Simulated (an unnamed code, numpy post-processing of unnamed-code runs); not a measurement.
# Pisarenko plot of n-type caesium peroxide (CsO, Immm) at 300 K: slope, density-of-states mass and extrapolation to heavy doping

## Problem

CsO in space group Immm, with four atoms in the cell, is caesium peroxide, Cs₂O₂, in which the oxygen atoms are bound in pairs. Its Seebeck coefficient S as an n-type conductor has been computed from LDA bands and the Boltzmann equation with a constant relaxation time. Starting structures of one or more of the runs came from the Crystallography Open Database. The bands are held rigid, the dopants are taken as fully ionised, and phonon drag is left out. S is the mean of the diagonal of the tensor, and its negative sign is dropped.

A plot of |S| against the logarithm of the carrier density n is a Pisarenko plot. Experimenters use it to read a band mass from transport data and to guess |S| at dopings not yet made. Here both uses can be tested, because the bands behind the data are known. Four dopings from 10¹⁷ to 10¹⁹ cm⁻³ are fitted, and two heavier ones, n₁\* and n₂\*, are withheld.

| quantity | symbol | value | unit | origin |
| --- | --- | --- | --- | --- |
| temperature | T | 300 | K | setting of the series |
| first withheld doping | n_1^* | 3.0×10¹⁹ | cm⁻³ | setting of the series |
| second withheld doping | n_2^* | 1.0×10²⁰ | cm⁻³ | setting of the series |
| ∣S∣ at the lightest fitted doping, 1×10¹⁷ cm⁻³ | ∣S_0∣ | 690.8 | µV/K | computed [1] |

[1] Computed: unnamed-code runs, post-processed, DFT LDA, scalar-relativistic, plane waves, PAW.

Constants: k_B = 8.6173×10⁻⁵ eV/K; m_0 = 9.1094×10⁻³¹ kg; h = 6.6261×10⁻³⁴ J s; k_B = 1.3806×10⁻²³ J/K.

1. Derive |S| for a parabolic band, its non-degenerate limit and the first degeneracy correction.
2. Fit a straight line to the four points and find its slope.
3. Find the density-of-states mass.
4. Predict |S| at n₁\* and n₂\* from the line and from the corrected formula.
5. Evaluate the uncut parabolic expression at n₂\*, and decide whether degeneracy or band shape limits the simpler forms.

## Solution

### From the Boltzmann equation to Fermi integrals

Let ε be the electron energy above the band edge, μ the chemical potential on the same scale, f the Fermi function and 𝓔 the electric field. To first order in the field and the temperature gradient, the steady-state Boltzmann equation gives the change of occupation

δf = −τ (−∂f/∂ε) **v**·[∇μ + e𝓔 + ((ε − μ)/T) ∇T]

With no current flowing, the sum of **v** δf over all states vanishes. The voltage gradient per unit temperature gradient is then

|S| = (1/eT) ∫ Σ(ε)(ε − μ)(−∂f/∂ε) dε / ∫ Σ(ε)(−∂f/∂ε) dε

where Σ(ε) is the density of states times τ times the mean of vₓ² at energy ε. In a parabolic band the density of states goes as ε^(1/2) and the mean of vₓ² as ε. With τ constant, Σ ∝ ε^(3/2). The prefactor, which holds the directional masses, cancels, so the model gives the same |S| along every axis.

Put t = ε/k_BT, η = μ/k_BT and F_j(η) = ∫₀^∞ t^j dt/(exp(t − η) + 1). Integration by parts gives

∫ t^(3/2)(−∂f/∂t) dt = (3/2)F_{1/2}

∫ t^(5/2)(−∂f/∂t) dt = (5/2)F_{3/2}

and therefore

|S| = (k_B/e)[(5/3)F_{3/2}(η)/F_{1/2}(η) − η]

The density of states for both spins, 4π(2m_d/h²)^(3/2) ε^(1/2), fixes the carrier density:

n = N (2/√π)F_{1/2}(η), N = 2(2πm_dk_BT/h²)^(3/2)

Here m_d counts all valleys together.

### The dilute limit and its first correction

For small z = e^η, expanding the Fermi function gives

F_{1/2} = (√π/2)(z − z²/2^(3/2) + …)

F_{3/2} = (3√π/4)(z − z²/2^(5/2) + …)

With x = n/N, the first series inverts to z = x + x²/√8 + …, so that

η = ln x + x/√8

(5/3)F_{3/2}/F_{1/2} = (5/2)(1 + x/2^(5/2))

|S| = (k_B/e)[5/2 − ln x + c x], c = 5/2^(7/2) − 1/√8 = 0.0884

Dropping c x leaves a straight line in ln n with slope −k_B/e. This slope carries no information about the material: for any Σ(ε), the factor e^η cancels from the ratio of integrals in the dilute limit, and only −η depends on n. The band enters through the intercept.

### The fitted slope

With X = ln(n/10¹⁸ cm⁻³), u and w are the deviations of X and |S| from their means.

Fitted rows, X = ln(n/10¹⁸ cm⁻³); u = X less its mean, w = |S| less its mean; the sums of the last two columns are S_xx and S_xy (computed: unnamed-code runs, post-processed, DFT LDA, scalar-relativistic, plane waves, PAW):

| n (cm⁻³) | X | ∣S∣ (µV/K) | u | w | u² | u·w |
| --- | --- | --- | --- | --- | --- | --- |
| 1×10¹⁷ | −2.303 | 690.8 | −2.5777 | 221.05 | 6.645 | −569.80 |
| 1×10¹⁸ | 0.000 | 492.7 | −0.2747 | 22.95 | 0.075 | −6.30 |
| 3×10¹⁸ | 1.099 | 398.6 | 0.8243 | −71.15 | 0.679 | −58.65 |
| 1×10¹⁹ | 2.303 | 296.9 | 2.0283 | −172.85 | 4.114 | −350.59 |
| sum | 1.099 | 1879.0 |  |  | 11.513 | −985.34 |
| mean | 0.2747 | 469.75 |  |  |  |  |

The least-squares slope and intercept are

b = S_xy/S_xx = (−985.34)/11.513 = −85.58 µV/K

a = 469.75 − (−85.58) × 0.2747 = 493.26 µV/K

Residuals of the line, |S| less (intercept + slope × X) (arithmetic):

| X | ∣S∣ | line | residual |
| --- | --- | --- | --- |
| −2.303 | 690.8 | 690.35 | 0.45 |
| 0.000 | 492.7 | 493.26 | −0.56 |
| 1.099 | 398.6 | 399.21 | −0.61 |
| 2.303 | 296.9 | 296.17 | 0.73 |

The root of the sum of squared residuals over 4 − 2 = 2 is s = 0.84 µV/K. The residuals are positive at both ends and negative between, which is curvature rather than noise.

The limiting slope has the size

k_B/e = 8.6173×10⁻⁵ V/K = 86.17 µV/K

### The mass

The limit law holds best at the lightest doping, so N is taken from that point:

N = n exp(e|S₀|/k_B − 5/2) = 10¹⁷ × exp(690.8/86.17 − 2.5) = 2.49×10¹⁹ cm⁻³

Solving the definition of N for the mass, with 1 cm⁻³ = 10⁶ m⁻³, gives

m_d = (N/2)^(2/3) h²/(2πk_BT)

m_d = (2.49×10²⁵/2)^(2/3) × (6.6261×10⁻³⁴)²/(2.602×10⁻²⁰) kg = 0.995 m₀

The same recipe can be applied to each fitted point. The first entry differs from 0.995 only through the rounding of N.

Mass that the same recipe gives from each fitted row (a rise at the heaviest rows holds the degeneracy that the recipe omits) (arithmetic):

| n (cm⁻³) | m_d (m₀) |
| --- | --- |
| 1×10¹⁷ | 0.994 |
| 1×10¹⁸ | 0.997 |
| 3×10¹⁸ | 1.00 |
| 1×10¹⁹ | 1.02 |

The rise at the heavier dopings is the neglected term c x, which the recipe mistakes for a larger N.

### Predictions at the withheld dopings

At n₁\* = 3.0×10¹⁹ cm⁻³ the line gives

|S₁| = 493.26 − 85.58 × ln 30 = 202.2 µV/K

With x₁ = 3.0×10¹⁹/2.49×10¹⁹ = 1.205, the corrected formula gives

|S₁| = 86.17 × (2.5 − 0.1863 + 0.1065) = 208.5 µV/K

At n₂\* = 1.0×10²⁰ cm⁻³ the line gives

|S₂| = 493.26 − 85.58 × ln 100 = 99.1 µV/K

With x₂ = 1.0×10²⁰/2.49×10¹⁹ = 4.02, the corrected formula gives

|S₂| = 86.17 × (2.5 − 1.391 + 0.0884 × 4.02) = 126 µV/K

An expansion in small x has no claim to accuracy at x = 4, so the full integrals are needed there. Solving (2/√π)F_{1/2}(η) = 4.02 by trial, with the integral done by quadrature, gives η₂ = 2.74.

Fermi integrals at that η (arithmetic):

| j | F_j(η) |
| --- | --- |
| 1/2 | 3.561 |
| 3/2 | 8.885 |

|S₂| = 86.17 × ((5/3) × 8.885/3.561 − 2.74) = 122 µV/K

### Beyond the withheld dopings

For large η, the Sommerfeld expansion turns the bracket in |S| into π²/(2η), while n ∝ η^(3/2). Hence |S| falls as n^(−2/3) and never reaches zero. The fitted line crosses zero near 3×10²⁰ cm⁻³, where the computed coefficient is still substantial.

Further members of the series, neither fitted nor withheld (lighter or heavier dopings) (computed: unnamed-code runs, post-processed, DFT LDA, scalar-relativistic, plane waves, PAW):

| n (cm⁻³) | ∣S∣ (µV/K) |
| --- | --- |
| 3×10²⁰ | 61.8 |
| 1×10²¹ | 30.6 |

Between these two dopings the computed |S| falls by a factor of about 2.0; the limiting power law gives about 2.2.

### What the comparison shows

| quantity | this estimate | held against | unit | estimate less reference |
| --- | --- | --- | --- | --- |
| ∣S∣ at 3×10¹⁹ cm⁻³, fitted line | 202.2 | 207.9 (a) | µV/K | −5.7 (−2.7 %) |
| the same, with the degeneracy term | 208.5 | 207.9 (a) | µV/K | +0.60 (+0.3 %) |
| ∣S∣ at 1×10²⁰ cm⁻³, fitted line | 99.1 | 121 (a) | µV/K | −21.9 (−18.1 %) |
| the same, with the degeneracy term | 126 | 121 (a) | µV/K | +5.0 (+4.1 %) |
| the same, parabolic band with the full integrals | 122 | 121 (a) | µV/K | +1.0 (+0.8 %) |
| size of the slope: k_B/e against the fitted one | 86.17 | 85.58 (b) | µV/K | +0.59 (+0.7 %) |
| density-of-states mass, against the value from the integrated density of states at 300 K | 0.995 | 1.04 (c) | m₀ | −0.045 (−4.3 %) |

(a) Full calculation of the withheld doping, by unnamed-code runs, post-processed, DFT LDA, scalar-relativistic, plane waves, PAW.

(b) The fit above.

(c) Full calculation, as in [1].

The references for |S| and for the mass are computed values from the same LDA bands, not measurements. They test the parabolic model, not the bands or the relaxation time.

The fitted slope is slightly too shallow because of degeneracy. At 10¹⁹ cm⁻³, x is about 0.4 and c x lifts |S| by about 3 µV/K. Weighted by u/S_xx, roughly 2/12, this changes the slope by about 0.5 µV/K, nearly the whole difference from k_B/e.

Degeneracy also explains why the line falls short at both withheld dopings. At n₂\* the full parabolic integrals come within about 1 µV/K of the reference, so band shape is not needed to explain most of the 21.9 µV/K miss. The corrected formula is 4 µV/K above the full integrals there because its series is cut short. The next term goes as x², which makes the same error only about 0.4 µV/K at n₁\*; the corrected formula agrees with the reference at that doping.

This agreement rests partly on taking N from |S| itself. The mass from counting states is 0.045 m₀ larger, and since |S| contains (3/2)(k_B/e) ln m_d, using it would raise the dilute values by about 6 µV/K. Taken at face value, the difference would put the mean transport energy slightly below (5/2)k_BT, by about 0.07 k_BT. So small a difference between two masses is not firm evidence about the shape of the band.

For a measured sample, the scattering law matters far more. If τ ∝ ε^r, then Σ ∝ ε^(3/2+r) and the constant 5/2 becomes 5/2 + r: 2 for acoustic phonons and 4 for ionised impurities. The slope stays the same, but a mass read with 5/2 would be too small by a factor of about 0.7 in the first case and too large by about 2.7 in the second. In a peroxide there is a further doubt: an added electron may enter an antibonding state of an oxygen pair, stretch the bond and trap itself. If that happens in Cs₂O₂, which is conjectured here, conduction is by hopping and the plot no longer yields a band mass.

Measured cost of this study's runs, whether or not they are used above (unnamed code, LDA, CsO, 4 atoms, k-mesh 8×8×8, cutoff 420 eV), all on 2 threads of Intel Xeon Platinum 8488C (Sapphire Rapids), shared host:

| run | dense mesh | wall time |
| --- | --- | --- |
| relaxation of atoms | – | 25 s |
| relaxation of atoms (altered settings) | – | 16 s |
| SCF, dense-mesh levels and bands, from a saved state | 12×12×12 | 11 s |
